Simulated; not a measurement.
# The self-interstitial O_i (4-fold void) in In2O3 (R-3c) at charge 0, part 2 of 2

Aim: the structure, spin and electronic states of O_i (4-fold void) in In2O3 (R-3c) with charge 0. The model is a cell of 80 host atoms with 1 O put in.

Plane-wave PAW DFT, r2SCAN and PBEsol; relaxation and single points of a defect supercell.

So far. Step 3 (Single point): Under r2SCAN at the first k-point of a 2×2×2 shifted mesh, the highest filled state is spin down, spread over 11 of 81 atoms, and the lowest empty one, 1.35 eV above it, is spin down, spread over 3 of 81 atoms.

### 4. Single point on the relaxed structure, PBEsol

PBEsol on the same structure is run to see how far the result rests on the functional, though not on the errors that semilocal functionals share; the sampling changes too, to one point at (¼, ¼, ¼), so differences hold both changes. This run also reports how far each state near the gap is spread, and the spin density at the nuclei.

The sampling is now one point at (¼, ¼, ¼).

The input, q0_M2.pbesol/input.yaml:

```yaml
crystal:
  checkpoint: "../q0_M2.relax.run"
  host: checkpoint
basis:
  ecutwfc: 420
  xc_grid: 2
hamiltonian:
  xc: pbesol
  pseudopotentials: { kind: paw, paw: { folder: soft_1 }, xc_functional: pbe }
kpoints:
  mp_grid: { grid: [1, 1, 1], shift: [0.25, 0.25, 0.25] }
magnetization:
  spin_polarized: true
  initial_magnetization: 2
  spin_locking: { lock_magnetization: hard }
scf:
  occupations: { method: fermi_dirac, width: 0.01 }
  max_iter: 100
output:
  forces: true
  eigenvalues: true
  charged_corrections:
    epsilon: [5.22, 5.22, 4.98]
    static_epsilon: [12.14, 12.14, 15.15]
    defect_position: [0.232823, 0.310221, 0.176441]
  eigenstates: { localisation: true }
  populations: true
  efg: {}
  band_densities: [{ bands: [v1, v1] }, { bands: [c1, c1] }]
  write_density: true
  write_potential: true
  volumetric_format: npy
  elf: true
checkpoint:
  write: "../q0_M2.pbesol.run"
  compress: false
  write_wavefunctions: false
  write_every: 100000
```

Run with:

```console
dft run input.yaml --threads 10 --pin off --max-ram 37683MiB --backend cuda --events-out ev --progress --plain --runs-dir out
```

It took 8.2 s on 1 × NVIDIA H100 80GB HBM3 with 10 threads of AMD EPYC 7R13 (Zen 3), shared host; peak memory 1.6 GiB.

Under PBEsol at one point at (¼, ¼, ¼) the largest force component on this structure is 0.11 eV/Å, so it isn't at rest in these settings.

Under PBEsol at one point at (¼, ¼, ¼), the highest filled state is spin up, spread over 5 of 81 atoms, and the lowest empty one, 0.76 eV above it, is spin down, spread over 3 of 81 atoms.

The largest moments in the atoms' spheres: O81 0.87, O9 0.44, O6 0.29, O5 0.16, O26 0.04, O10 0.01 μB.

Contact couplings A = (2/3) μ0 ge μB gN μN ρs / (2S h), for each element's most abundant magnetic isotope:

```
atom  isotope  distance from the centre (Å)  contact spin density (e/Å³)  A (MHz)
 In3    115In                          1.91                        -1.13    -82.7
 In1    115In                          2.48                        -1.08    -78.8
In12    115In                          2.74                       -0.903    -65.9
In24    115In                          2.53                       -0.658    -48.0
In44    115In                          3.38                       -0.371    -27.1
```

Spin density in the ac plane at fractional y = 0.310, through the centre, with atoms of In and O within 0.45 Å of it.

Values in units of 1e-1 e/Å³, 13 rows by 16 columns, each cell a mean:
```
0.0 0.0 0.0 0.0 0.0 0.0 0.0 0.0 0.0 0.0 0.0 0.0 0.0 0.0 0.0 0.0
0.0 0.0 0.0 0.0 0.0 0.0 0.0 0.0 0.0 0.0 0.0 0.0 0.0 0.0 0.0 0.0
0.0 0.0 0.0 0.0 0.0 0.0 0.0 0.0 0.0 0.0 0.0 0.0 0.0 0.0 0.0 0.0
0.0 0.0 0.0 0.0 0.0 0.0 0.0 0.0 0.0 0.0 0.0 0.0 0.0 0.0 0.0 0.0
0.0 0.0 0.0 0.0 0.0 0.0 0.0 0.0 0.0 0.0 0.0 0.0 0.0 0.0 0.0 0.0
0.0 0.0 0.0 0.0 0.0 0.0 0.0 0.0 0.0 0.0 0.0 0.0 0.0 0.0 0.0 0.0
0.0 0.0 0.0 0.0 0.0 0.0 0.0 0.0 0.0 0.0 0.0 0.0 0.0 0.0 0.0 0.0
0.0 0.0 0.1 0.0 0.0 0.0 0.0 0.0 0.0 0.0 0.0 0.0 0.0 0.0 0.0 0.0
0.0 0.0 0.0 0.0 0.0 0.0 0.0 0.0 0.0 0.0 0.0 0.0 0.0 0.0 0.0 0.0
0.2 0.1 0.2 0.7 0.0 0.0 0.0 0.0 0.0 0.0 0.0 0.0 0.0 0.0 0.0 0.0
0.0 0.0 0.2 3.9 4.6 0.5 0.0 0.0 0.0 0.0 0.0 0.0 0.0 0.0 0.0 0.0
0.0 0.0 0.0 0.3 1.9 0.8 0.0 0.0 0.0 0.0 0.0 0.0 0.0 0.0 0.0 0.0
0.0 0.0 0.0 0.0 0.0 0.1 0.0 0.0 0.0 0.0 0.0 0.0 0.0 0.0 0.0 0.0
```
Columns run along a (11.6 Å), rows up along c (11.6 Å). Atoms in or near the plane, at fractional coordinates: In at (0.32, 0.32), O at (0.12, 0.48), In at (0.32, 0.82), O at (0.12, 0.98), In at (0.81, 0.32), O at (0.62, 0.48), In at (0.82, 0.82), O at (0.63, 0.98), O at (0.24, 0.17).

From the caveats of place-levels on the r2SCAN run of this state at a 2×2×2 shifted mesh, each cut to its opening words:

- charge 0 (2 μB): the far atoms show a dipole or second moment of the defect's charge, for which the correction takes or leaves out 0.06 eV: further moments aren't read, and the [...]
- charge 0 (2 μB): its displacements don't fall off away from the defect: farther atoms stand 0.017 Å off the host's places
- charge 0 (2 μB): flagged: stability check not made

### 5. Summary of results

| Quantity | Value |
| --- | --- |
| charge | 0 |
| total moment | 2.00 μB, locked in the input |
| energy over the lowest state of this charge, uncorrected | 1.33 eV |
| energy gained in the first finished relaxation of this state as set up | 3.16 eV, from the start as set up |
| largest displacement from the places given at the start (r2SCAN) | 0.64 Å |
| neighbours of O81 (r2SCAN) | O 2.10, O 2.26, In 2.28, In 2.28, O 2.31, In 2.37 Å |
| highest filled state at the first k-point (r2SCAN, 2×2×2 shifted mesh) | spin down, spread over 11 of 81 atoms |
| lowest empty state at the first k-point (r2SCAN, 2×2×2 shifted mesh) | 1.35 eV above it, spin down, spread over 3 of 81 atoms |
| largest moment in an atom's sphere (r2SCAN, 2×2×2 shifted mesh) | 0.94 μB on O81 |
| largest contact hyperfine coupling (r2SCAN, 2×2×2 shifted mesh) | -120 MHz (115In, In3) |
| highest filled state at the first k-point (PBEsol, one point at (¼, ¼, ¼)) | spin up, spread over 5 of 81 atoms |
| lowest empty state at the first k-point (PBEsol, one point at (¼, ¼, ¼)) | 0.76 eV above it, spin down, spread over 3 of 81 atoms |
| largest moment in an atom's sphere (PBEsol, one point at (¼, ¼, ¼)) | 0.87 μB on O81 |
| largest contact hyperfine coupling (PBEsol, one point at (¼, ¼, ¼)) | -83 MHz (115In, In3) |

**Reading.** At charge 0 the cell relaxes by 3.16 eV from its start (a figure that depends in part on that start) in its first finished relaxation; after the last one (r2SCAN) atoms stand up to 0.64 Å from the places given at the start; at the first k-point (r2SCAN, 2×2×2 shifted mesh) the highest filled state is spread over 11 of 81 atoms and the lowest empty one lies 1.35 eV above it. place-levels (r2SCAN) holds charge 0 at 0 μB (lowest) and 2 μB (1.33 eV over the lowest), and puts (+1/0) at 0.40 eV and (0/−1) at 2.30 eV (no change of the lowest state) above the valence top, with a gap of 1.80 eV. Another run of this charge, with another spin or start, lies 1.33 eV lower under r2SCAN at a 2×2×2 shifted mesh, so this is not the ground state. The energy fell by 3.163 eV from the randomly displaced start; against the sites as typed, O9 ends farthest off, by 0.64 Å, once the mean shift is taken out. Limits (r2SCAN results): r2SCAN makes the gap too small and tends to spread out bound carriers; spin–orbit coupling, which can matter with heavy atoms, is left out.

[Logs are printed without paths, hosts, clocks, repeated set-up lines and the standing remarks that a program may print on its own settings, such as how far it seeks lower states.]

[Hosts, paths, dates, database ids (printed as entryN), source tags and the programs' standing remarks are cut or masked in the printed files.]

[A defect's name tells the site on which it was built; relaxed atoms can leave that site.]

[For some hosts the program warned that the k-mesh of the response run may be too coarse for force constants and the static dielectric constant; such warnings are not shown here.]
